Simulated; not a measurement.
# What other settings do to the phonons of NaCl (Fm-3m)

Which inputs matter for the phonons of NaCl (Fm-3m), and which break the run?

Method: DFT PBEsol, scalar-relativistic, plane waves, PAW.

The database entry behind the starting cell differs from later determinations by our own check (an axis about 0.4 % short against later determinations), so it need not match the best structure at ambient conditions.

### 1. Starting point

Symmetry: Fm-3m, No. 225, cubic system. The conventional cell has a = 5.602 Å, b = 5.602 Å, c = 5.602 Å, α = 90.00°, β = 90.00°, γ = 90.00°. Nearest to Na lie 6 Cl at 2.80 Å. Cl has 6 Na at 2.80 Å nearest. Farther neighbours and most contacts between anions are not listed.

### 2. Phonons on a q mesh

The cell comes from relaxations at this level that are not shown. Stability and thermal properties need the whole zone. Linear response on a 4×4×4 q mesh gives force constants as far as a supercell of that size would.

File input.yaml:

```yaml
crystal:
  lattice:
    - [0.0, 2.8009762142, 2.8009762142]
    - [2.8009762142, 0.0, 2.8009762142]
    - [2.8009762142, 2.8009762142, 0.0]
  atoms:
    - { symbol: Na, position: [0.0, 0.0, 0.0] }
    - { symbol: Cl, position: [0.5, 0.5, 0.5] }
kpoints:
  mp_grid: { grid: [8, 8, 8] }
hamiltonian:
  xc: pbesol
scf:
  occupations: { method: fixed }
output:
  eigenvalues: true
phonons:
  method: dfpt
  dielectric: true
  rigid_motions: translations
  raman: true
  qmesh: [4, 4, 4]
  temperatures: { t_max: 1000, t_step: 50 }
  qpath:
    path:
      - [[0.0, 0.0, 0.0], [0.5, 0.0, 0.5], [0.625, 0.25, 0.625]]
      - [[0.375, 0.375, 0.75], [0.0, 0.0, 0.0], [0.5, 0.5, 0.5], [0.5, 0.25, 0.75], [0.5, 0.0, 0.5]]
    npoints: 10
```

On the command line:

```console
> dft run input.yaml --threads 4 --pin off --max-ram 7168MiB --backend cpu --events-out ev --progress --plain --runs-dir out
```

Numbers of over 12 decimals in the logs are rounded to 6 here.

The log of the run:

```text
Engine: dft, aarch64-unknown-linux-gnu
Pseudopotentials: kind: paw
Pseudopotential: Na, paw, valence charge 9, recommended cutoff 420 eV (normal), Na.paw
Pseudopotential: Cl, paw, valence charge 7, recommended cutoff 420 eV (normal), Cl.paw
Functional definition: PBEsol
  exchange = pbesol_x
  correlation = pbesol_c
Crystal: 2 atoms, lattice volume = 43.950 Å³
Basis set: ecut = 420 eV, 869 PW (Γ), exchange–correlation on 54×54×54 points (8 copies of the dense FFT grid, shifted against one another)
Bands: 12, of which v1, the nominal top of the filled ones, is band 8 counted from 1 (7 counted from 0)
Symmetry: 48 space group operations
k-points: 59 of 512 (irreducible under 8 space group operations, time reversal used)
Non-local potential: Na, projectors of the file, l = 0: 3, l = 1: 2, l = 2: 1
Non-local potential: Cl, projectors of the file, l = 0: 2, l = 1: 2, l = 2: 2
PAW form: soft (Blöchl's): semilocal exchange-correlation on the pseudo side does not see the compensation charge
PAW frozen core: Na, regenerated for the run's functional, and the local potential with it (the file was generated under x = pbe(κ = 0.804, μ = 0.219515), c = pbe(β = 0.066725))
PAW frozen core: Cl, regenerated for the run's functional, and the local potential with it (the file was generated under x = pbe(κ = 0.804, μ = 0.219515), c = pbe(β = 0.066725))
PAW one-centre angular grid: Na, 110 points (default); XC on 64 Gauss nodes
PAW one-centre angular grid: Cl, 110 points (default); XC on 64 Gauss nodes
Initial density: superposition of atomic densities (neutral atoms: chi_scale 0, normalization atom), corrected by the library's trained network
Initial wavefunctions: pseudopotential atomic-orbital guess
Functional: x = pbesol(κ = 0.804, μ = 0.123457), c = pbesol(β = 0.046)
SCF iter   1: F=—  HF=-2540.289543 eV  |F-HF|=—  |Δ(HF+E_count)|=         —  Δρ=2.85e-3  dr2=3.84e-3  ethr=1.77e-3  ⟨swp⟩=4.9  Hψ=3591  notcnv=0  defer=97
preconditioner: auto → none  [insulator: Δε(μ)=4.955 eV  Ē_g=20.753 eV  n_scr=14 (ndim 8)  ℏωp=21.0 eV  f_vac=0.028  ε∞_Penn≈2.0]
SCF iter   2: F=—  HF=-2540.286867 eV  |F-HF|=—  |Δ(HF+E_count)|=   2.68e-3  Δρ=1.26e-3  dr2=8.91e-4  ethr=2.40e-5  ⟨swp⟩=2.8  Hψ=1714  notcnv=0  defer=114
SCF iter   3: F=—  HF=-2540.286823 eV  |F-HF|=—  |Δ(HF+E_count)|=   4.49e-5  Δρ=8.51e-4  dr2=4.49e-4  ethr=5.57e-6  ⟨swp⟩=2.0  Hψ=1066  notcnv=0  defer=114
SCF iter   4: F=—  HF=-2540.286667 eV  |F-HF|=—  |Δ(HF+E_count)|=   1.56e-4  Δρ=2.01e-4  dr2=1.95e-5  ethr=2.81e-6  ⟨swp⟩=2.0  Hψ=965  notcnv=0  defer=114
SCF iter   5: F=—  HF=-2540.286660 eV  |F-HF|=—  |Δ(HF+E_count)|=   7.12e-6  Δρ=4.66e-5  dr2=1.73e-6  ethr=1.22e-7  ⟨swp⟩=2.0  Hψ=944  notcnv=0
SCF iter   6: F=—  HF=-2540.286662 eV  |F-HF|=—  |Δ(HF+E_count)|=   2.02e-6  Δρ=1.46e-5  dr2=1.69e-7  ethr=1.08e-8  ⟨swp⟩=2.0  Hψ=861  notcnv=0
SCF iter   7: F=—  HF=-2540.286662 eV  |F-HF|=—  |Δ(HF+E_count)|=   3.46e-8  Δρ=2.70e-6  dr2=5.88e-9  ethr=1.05e-9  ⟨swp⟩=2.0  Hψ=933  notcnv=0
SCF iter   8: F=-2540.286662 eV  HF=-2540.286662 eV  |F-HF|=5.23e-11  |Δ(HF+E_count)|=   1.27e-9  Δρ=3.22e-7  dr2=8.09e-11  ethr=1.00e-12  ⟨swp⟩=5.8  Hψ=4258  notcnv=0
SCF 1 converged in 8 iterations: F = -2540.286662 eV  dr2 = 8.09e-11
  greatest PAW one-centre occupation: 0.999 electrons in one spin orbital (limit 2), on the Na atom at site 0 (counted from 0), in its partial waves of l = 0
DFPT response loops at Γ: preconditioner auto → none (the input reference at scf.mixing.eps_inf says where Resta's filter doesn't serve); β = 0.50; Broyden in place of MSR1
── the response to a field inside a basis, on 8×8×8 k-points: an SCF that follows is theirs, and a resumed run solves both again ──
Bands: 9, of which v1, the nominal top of the filled ones, is band 8 counted from 1 (7 counted from 0)
k-points: 60 of 512 (irreducible under 12 space group operations)
Initial density: handed on by an earlier stage of this run
Initial wavefunctions: pseudopotential atomic-orbital guess (no wavefunctions were taken with the density)
Eigensolver: Dense (60 Hₖ)
SCF iter   1: F=—  HF=-2540.285331 eV  |F-HF|=—  |Δ(HF+E_count)|=         —  Δρ=7.53e-5  dr2=3.39e-7  ethr=1.00e-1
preconditioner: auto → none  [insulator: Δε(μ)=5.162 eV  Ē_g=18.688 eV  n_scr=14 (ndim 8)  ℏωp=21.0 eV  f_vac=0.018  ε∞_Penn≈2.3]
SCF iter   2: F=—  HF=-2540.285332 eV  |F-HF|=—  |Δ(HF+E_count)|=   1.05e-6  Δρ=3.56e-5  dr2=7.21e-8  ethr=2.12e-9
SCF iter   3: F=—  HF=-2540.285332 eV  |F-HF|=—  |Δ(HF+E_count)|=   3.80e-7  Δρ=6.55e-6  dr2=2.41e-9  ethr=4.51e-10
SCF iter   4: F=-2540.285332 eV  HF=-2540.285332 eV  |F-HF|=1.77e-11  |Δ(HF+E_count)|=   1.27e-8  Δρ=2.96e-7  dr2=1.83e-11  ethr=1.51e-11
SCF 1 converged in 4 iterations: F = -2540.285332 eV  dr2 = 1.83e-11
DFPT response loops at Γ: mixed as the last ones told, above
DFPT response loops at Γ: mixed as the last ones told, above
DFPT response loops at Γ: mixed as the last ones told, above
NSCF: frozen V_eff on 29 k-points
NSCF: frozen V_eff on 576 k-points
DFPT response loops at q = (0, 0, 0.25) (fractional): mixed as the last ones told, above
NSCF: frozen V_eff on 300 k-points
DFPT response loops at q = (0, 0, -0.5) (fractional): mixed as the last ones told, above
NSCF: frozen V_eff on 328 k-points
DFPT response loops at q = (0, 0.25, 0.25) (fractional): mixed as the last ones told, above
NSCF: frozen V_eff on 1024 k-points
DFPT response loops at q = (0, 0.25, -0.5) (fractional): mixed as the last ones told, above
NSCF: frozen V_eff on 576 k-points
DFPT response loops at q = (0, 0.25, -0.25) (fractional): mixed as the last ones told, above
NSCF: frozen V_eff on 190 k-points
DFPT response loops at q = (0, -0.5, -0.5) (fractional): mixed as the last ones told, above
NSCF: frozen V_eff on 328 k-points
DFPT response loops at q = (0.25, -0.5, -0.25) (fractional): mixed as the last ones told, above
SCF converged after 8 iterations
Free energy (F): -2540.286662 eV
Harris-Foulkes:  -2540.286662 eV  (|F-HF|=5.23e-11)
Internal energy: -2540.286662 eV  (E = F + TS)
E sigma→0 (E₀):  -2540.286662 eV
Fermi energy:    1.203484 eV
--- Per-component energies (eV) ---
  E_band       = -231.448317
  E_kinetic    = 282.627156
  E_local      = -1519.373485  (includes V_loc(G=0)·N_el)
  E_nonlocal   = 144.823225
  E_hartree    = 534.340569
  E_xc         = -145.002219
  E_vxc        = -171.859427  (∫ρ·V_xc dr)
  E_paw        = -895.323257  (= ΣΔE_a)
  E_vpaw       = -36.347098  (= ΣTr[D̂ρ^β])
  E_aug_tail   = 0.000080  (compensation charges beyond the density's cutoff)
  E_ewald      = -942.511856
  E_core_change = 0.133126  (= ΣΔE_core)
  E_smearing   = -0.000000  (= −TS)
  E_closure    = 0.000000  (closes the sum)
  Σ components = -2540.286662   (vs F -2540.286662, Δ=0.00e0)
--- Band table (eV; the first three rows and the last of 59) ---
  k-point 0: bands = [... 4 lower, -11.4846, 1.2035, 1.2035, 1.2035, 6.2142, 12.1177, 12.1177, 12.1177]
  k-point 1: bands = [... 4 lower, -11.4340, 0.8109, 1.1601, 1.1601, 6.7262, 11.5801, 12.3139, 12.3139]
  k-point 2: bands = [... 4 lower, -11.3083, 0.0429, 1.0587, 1.0587, 7.7004, 11.0611, 12.4220, 12.4220]
  k-point 58: bands = [... 4 lower, -11.0522, -0.0553, -0.0553, 0.4077, 9.9991, 10.7471, 10.7471, 12.4767]
--- Phonons (Γ-DFPT): 2 representative perturbations + reference, on 59 of 512 k-points (Σ response iterations 6) ---
  k mesh reduced under 8 symmetry operations, with k and −k counted as one. Each operation leaves every solved perturbation unchanged. A smaller set is not considered because the run solves the response to a homogeneous field
  ASR residual: 3.620e-4 → 0.000e0 eV/Å²; symmetrization residual: 3.741e-6 eV/Å²
  ASR residual per site (eV/Å²): 1.86e-5 3.62e-4
  Γ frequencies (cm⁻¹): 0.00 0.00 0.00 166.37 166.37 166.37
  ε∞ (high-frequency dielectric tensor):
        2.566206    -0.000000    -0.000000
        0.000000     2.566206    -0.000000
        0.000000     0.000000     2.566206
  ε⁰ (static dielectric tensor: ions relaxed, cell fixed):
        6.023576    -0.000000    -0.000000
        0.000000     6.023576     0.000000
       -0.000000     0.000000     6.023576
  ε⁰ − ε∞ (ionic part):
        3.457371    -0.000000    -0.000000
       -0.000000     3.457371     0.000000
       -0.000000     0.000000     3.457371
  softest optical mode at Γ: 166.37 cm⁻¹; the repairs (sum rule, projections) moved no ω² at Γ by more than (1.74 cm⁻¹)²
  Born effective charges Z* (e; rows j = field, columns β = displacement):
    site 0:
         1.09181    0.00000   -0.00000
        -0.00000    1.09181   -0.00000
        -0.00000   -0.00000    1.09181
    site 1:
        -1.09181   -0.00000    0.00000
         0.00000   -1.09181    0.00000
         0.00000    0.00000   -1.09181
  Z* charge neutrality: 1.885e-5 e pre-enforcement
  k-mesh period / interband length: 31.7 Å / 1.31 Å = 24.15 at k = (0.0000, 0.0000, 0.0000), direct gap 5.011 eV — 14 or more, which is no proof of convergence
  Raman tensors (in the event stream and the table raman_tensors.tsv): an entry may err by 4.4e-4 Å², one of the second-order susceptibility by 4.7e-20 pm/V (basis, points and sum rule); their sum over the sites missed zero by 2.197e-21 Å² ahead of its enforcement
  optical modes at Γ without the LO–TO term, one row a degenerate level:
      ω (cm⁻¹)  modes    IR ((D/Å)²/amu)  static Raman (Å⁴/amu)  depolarisation
        166.37      3             5.9161                 0.0000               —
  optical modes at Γ + LO–TO along q̂ = [1.0000, 0.0000, 0.0000]:
      ω (cm⁻¹)  modes    IR ((D/Å)²/amu)  static Raman (Å⁴/amu)  depolarisation
        166.37      2             3.9440                 0.0000               —
        254.90      1             1.9720                 0.0000               —
  optical modes at Γ + LO–TO along q̂ = [0.0000, 1.0000, 0.0000]:
      ω (cm⁻¹)  modes    IR ((D/Å)²/amu)  static Raman (Å⁴/amu)  depolarisation
        166.37      2             3.9440                 0.0000               —
        254.90      1             1.9720                 0.0000               —
  optical modes at Γ + LO–TO along q̂ = [0.0000, 0.0000, 1.0000]:
      ω (cm⁻¹)  modes    IR ((D/Å)²/amu)  static Raman (Å⁴/amu)  depolarisation
        166.37      2             3.9440                 0.0000               —
        254.90      1             1.9720                 0.0000               —
--- Phonons (arbitrary-q DFPT): 8 irreducible q on the 4×4×4 mesh ---
  q = [0.0000, 0.0000, 0.0000] (star 1, of the zone-centre solve; hermiticity 5.27e-6, symmetrization 1.63e-13): 0.00 0.00 0.00 166.37 166.37 166.37
  q = [0.0000, 0.0000, 0.2500] (star 8, 2 solved perturbations on 288 of 512 k-point pairs; hermiticity 4.50e-6, symmetrization 1.36e-12): 70.71 70.71 106.99 157.59 157.59 242.83
  q = [0.0000, 0.0000, -0.5000] (star 4, 2 solved perturbations on 150 of 512 k-point pairs; hermiticity 6.44e-14, symmetrization 2.57e-12): 115.10 115.10 136.61 136.61 171.25 216.27
  q = [0.0000, 0.2500, 0.2500] (star 6, 4 solved perturbations in 528 linear systems a pass and spin channel, the states on 164 of 512 k-point pairs; hermiticity 1.61e-6, symmetrization 6.73e-13): 59.99 59.99 132.19 170.60 170.60 204.45
  q = [0.0000, 0.2500, -0.5000] (star 24, 4 solved perturbations in 1600 linear systems a pass and spin channel, the states on 512 of 512 k-point pairs; hermiticity 7.89e-7, symmetrization 7.37e-13): 93.60 120.67 135.01 160.70 173.00 189.58
  q = [0.0000, 0.2500, -0.2500] (star 12, 4 solved perturbations in 904 linear systems a pass and spin channel, the states on 288 of 512 k-point pairs; hermiticity 2.18e-6, symmetrization 1.13e-12): 93.73 114.79 136.53 149.86 175.41 201.73
  q = [0.0000, -0.5000, -0.5000] (star 3, 4 solved perturbations in 308 linear systems a pass and spin channel, the states on 95 of 512 k-point pairs; hermiticity 8.99e-7, symmetrization 5.14e-13): 81.20 81.20 135.73 174.72 174.72 185.46
  q = [0.2500, -0.5000, -0.2500] (star 6, 4 solved perturbations in 502 linear systems a pass and spin channel, the states on 164 of 512 k-point pairs; hermiticity 3.57e-6, symmetrization 6.35e-13): 114.49 114.49 134.99 155.37 180.13 180.13
  sum rule: each row above includes the acoustic sum rule's correction from the zone centre's row sums; it moved no ω² by more than (1.67 cm⁻¹)²
  mesh force constants: q→R imaginary residual 3.81e-18; ASR residual 3.620e-4 → 0.000e0 eV/Å²; symmetrization residual 1.332e-15 eV/Å²
  interpolated dispersion: 63 rows × 6 modes
  density of states and harmonic sums: on the 20×20×20 q-mesh, interpolated from the force constants of a 4×4×4 supercell (with the dipole–dipole term)
  largest difference from the sums on the solved wave vectors: F 1.24e-2 eV, S 1.64e-5 and C_V 4.00e-6 eV/K
  zero-point energy: 0.052931 eV/cell   skipped modes (ω ≤ 0): 3   left out of the sums: 6.25e-5 of the cell's modes: C_V's classical limit lies that fraction below 3 k_B per atom; for a crystal, a wire or a layer, F and S can be off by more, and a phonons.interpolated_qmesh denser along its periods is the remedy for the sampling
```

Wall time 2.9 min (4 threads of Arm Neoverse V2, shared host); peak memory 0.93 GiB; 6.1 min of CPU time.

This step gave:

```yaml
gap_on_the_k_mesh: 5.011 eV
volume_per_atom: 21.97 Å³
sum_rule_residual_before_enforcement: 3.62e-4 eV/Å²
miss_of_the_charge_sum_rule: 1.88e-5 e
lowest_frequency_on_the_path: 0 cm⁻¹
point_group: m-3m
highest_frequency_on_the_path_or_at_a_solved_wavevector: 254.9 cm⁻¹
mean_frequency: 142.3 cm⁻¹
debye_temperature_second_moment: 276 K
logarithmic_mean_frequency: 135 cm⁻¹
highest_optical_mode_at_the_zone_centre_no_lo_to_term: 166.4 cm⁻¹
lowest_optical_zone_centre_mode: 166.4 cm⁻¹
mean_high_frequency_dielectric_constant: 2.566
largest_born_charge_third_of_the_trace: 1.092 e
mean_static_dielectric_constant: 6.024
top_of_the_zone_centre_spectrum_with_the_field: 254.9 cm⁻¹
```

Frequencies (cm⁻¹) solved at each irreducible wavevector; negative means imaginary. Frequencies by wavevector, by row:

```
q in reciprocal lattice units  star  mode 1  mode 2  mode 3  mode 4  mode 5  mode 6
                        0 0 0     1       0       0       0   166.4   166.4   166.4
                     0 0 0.25     8    70.7    70.7     107   157.6   157.6   242.8
                     0 0 -0.5     4   115.1   115.1   136.6   136.6   171.2   216.3
                  0 0.25 0.25     6      60      60   132.2   170.6   170.6   204.4
                  0 0.25 -0.5    24    93.6   120.7     135   160.7     173   189.6
                 0 0.25 -0.25    12    93.7   114.8   136.5   149.9   175.4   201.7
                  0 -0.5 -0.5     3    81.2    81.2   135.7   174.7   174.7   185.5
              0.25 -0.5 -0.25     6   114.5   114.5     135   155.4   180.1   180.1
```

Symmetry leaves 8 wavevectors to solve. The lowest mode among them, the acoustic zeros apart, lies at q = (0, 0.25, 0.25) and is real, 60.0 cm⁻¹.

### 3. Test: response accuracy low

The change under test: response accuracy low. The key sets when the response loops end. Against the base run the input also has a 2×2×2 q mesh and no Raman tensors.

Changes to input.yaml since step 2:

```diff
@@ -20,4 +20,3 @@
   rigid_motions: translations
-  raman: true
-  qmesh: [4, 4, 4]
+  qmesh: [2, 2, 2]
   temperatures: { t_max: 1000, t_step: 50 }
@@ -28 +27,2 @@
     npoints: 10
+  response_accuracy: low
```

The log of the run:

```text
[...]
Crystal: 2 atoms, lattice volume = 43.950 Å³
Basis set: ecut = 420 eV, 869 PW (Γ), exchange–correlation on 54×54×54 points (8 copies of the dense FFT grid, shifted against one another)
Bands: 12, of which v1, the nominal top of the filled ones, is band 8 counted from 1 (7 counted from 0)
Symmetry: 48 space group operations
k-points: 59 of 512 (irreducible under 8 space group operations, time reversal used)
[...]
SCF iter   1: F=—  HF=-2540.289543 eV  |F-HF|=—  |Δ(HF+E_count)|=         —  Δρ=2.85e-3  dr2=3.84e-3  ethr=1.77e-3  ⟨swp⟩=4.9  Hψ=3591  notcnv=0  defer=97
[...]
SCF iter   8: F=-2540.286662 eV  HF=-2540.286662 eV  |F-HF|=5.23e-11  |Δ(HF+E_count)|=   1.27e-9  Δρ=3.22e-7  dr2=8.09e-11  ethr=1.00e-12  ⟨swp⟩=5.8  Hψ=4258  notcnv=0
SCF 1 converged in 8 iterations: F = -2540.286662 eV  dr2 = 8.09e-11
[...]
NSCF: frozen V_eff on 29 k-points
[...]
SCF converged after 8 iterations
Free energy (F): -2540.286662 eV
[...]
Internal energy: -2540.286662 eV  (E = F + TS)
E sigma→0 (E₀):  -2540.286662 eV
Fermi energy:    1.203484 eV
[...]
--- Band table (eV; the first three rows and the last of 59) ---
  k-point 0: bands = [... 4 lower, -11.4846, 1.2035, 1.2035, 1.2035, 6.2142, 12.1177, 12.1177, 12.1177]
  k-point 1: bands = [... 4 lower, -11.4340, 0.8109, 1.1601, 1.1601, 6.7262, 11.5801, 12.3139, 12.3139]
  k-point 2: bands = [... 4 lower, -11.3083, 0.0429, 1.0587, 1.0587, 7.7004, 11.0611, 12.4220, 12.4220]
  k-point 58: bands = [... 4 lower, -11.0522, -0.0553, -0.0553, 0.4077, 9.9991, 10.7471, 10.7471, 12.4767]
[...]
ASR residual: 3.854e-4 → 0.000e0 eV/Å²; symmetrization residual: 3.151e-5 eV/Å²
  ASR residual per site (eV/Å²): 5.02e-5 3.85e-4
  Γ frequencies (cm⁻¹): 0.00 0.00 0.00 166.37 166.37 166.37
  ε∞ (high-frequency dielectric tensor):
        2.566206    -0.000000    -0.000000
        0.000000     2.566206    -0.000000
        0.000000     0.000000     2.566206
  ε⁰ (static dielectric tensor: ions relaxed, cell fixed):
        6.023652    -0.000000    -0.000000
        0.000000     6.023652    -0.000000
       -0.000000     0.000000     6.023652
  ε⁰ − ε∞ (ionic part):
        3.457447    -0.000000    -0.000000
       -0.000000     3.457447     0.000000
       -0.000000     0.000000     3.457447
[...]
Born effective charges Z* (e; rows j = field, columns β = displacement):
    site 0:
         1.09181    0.00000   -0.00000
        -0.00000    1.09181   -0.00000
        -0.00000   -0.00000    1.09181
    site 1:
        -1.09181   -0.00000    0.00000
         0.00000   -1.09181    0.00000
         0.00000    0.00000   -1.09181
  Z* charge neutrality: 1.885e-5 e pre-enforcement
[...]
optical modes at Γ without the LO–TO term, one row a degenerate level:
      ω (cm⁻¹)  modes    IR ((D/Å)²/amu)
        166.37      3             5.9161
  optical modes at Γ + LO–TO along q̂ = [1.0000, 0.0000, 0.0000]:
      ω (cm⁻¹)  modes    IR ((D/Å)²/amu)
        166.37      2             3.9440
        254.90      1             1.9720
  optical modes at Γ + LO–TO along q̂ = [0.0000, 1.0000, 0.0000]:
      ω (cm⁻¹)  modes    IR ((D/Å)²/amu)
        166.37      2             3.9440
        254.90      1             1.9720
  optical modes at Γ + LO–TO along q̂ = [0.0000, 0.0000, 1.0000]:
      ω (cm⁻¹)  modes    IR ((D/Å)²/amu)
        166.37      2             3.9440
        254.90      1             1.9720
--- Phonons (arbitrary-q DFPT): 3 irreducible q on the 2×2×2 mesh ---
[...]
interpolated dispersion: 63 rows × 6 modes
[...]
```

Elapsed: 23 s, on 4 threads; peak memory 0.47 GiB; 44 s of CPU time.

Numbers from this step:

| Property | Result |
| --- | --- |
| sum-rule residual before enforcement | 3.85e-4 eV/Å² |
| logarithmic mean frequency | 134.8 cm⁻¹ |
| lowest mode on the q mesh (acoustic modes at Γ apart) | 81.2 cm⁻¹ |
| zero-point energy per atom | 26.46 meV |
| vibrational entropy at 300 K | 36.34 J/(mol atoms K) |

Frequencies (cm⁻¹) solved at each irreducible wavevector; negative means imaginary. Frequencies by wavevector, by row:

```
q in reciprocal lattice units  star  mode 1  mode 2  mode 3  mode 4  mode 5  mode 6
                        0 0 0     1       0       0       0   166.4   166.4   166.4
                     0 0 -0.5     4   115.1   115.1   136.6   136.6   171.2   216.3
                  0 -0.5 -0.5     3    81.2    81.2   135.7   174.7   174.7   185.5
```

Without the LO-TO term. Patterns of degenerate modes are one choice out of their space. The modes at Γ (shares of kinetic energy by element, %):

```
mode  frequency (cm⁻¹)  symmetry  Na %  Cl %
   1               0.0  acoustic    39    61
   2               0.0  acoustic    39    61
   3               0.0  acoustic    39    61
   4             166.4       T1u    61    39
   5             166.4       T1u    61    39
   6             166.4       T1u    61    39
```

Displacements in mode 4 (166.4 cm⁻¹), the largest set to 1:
```
Na1  0.00 -0.02  1.00
Cl2  0.00  0.02 -0.65
```

With response accuracy low the modes at Γ move by less than 0.1 cm⁻¹.

[end of part 1 of 2]

[Logs are printed without paths, hosts, clocks, repeated set-up lines and the standing remarks that a program may print on its own settings, such as how far it seeks lower states.]

[Hosts, paths, dates, database ids (printed as entryN), source tags and the programs' standing remarks are cut or masked in the printed files.]
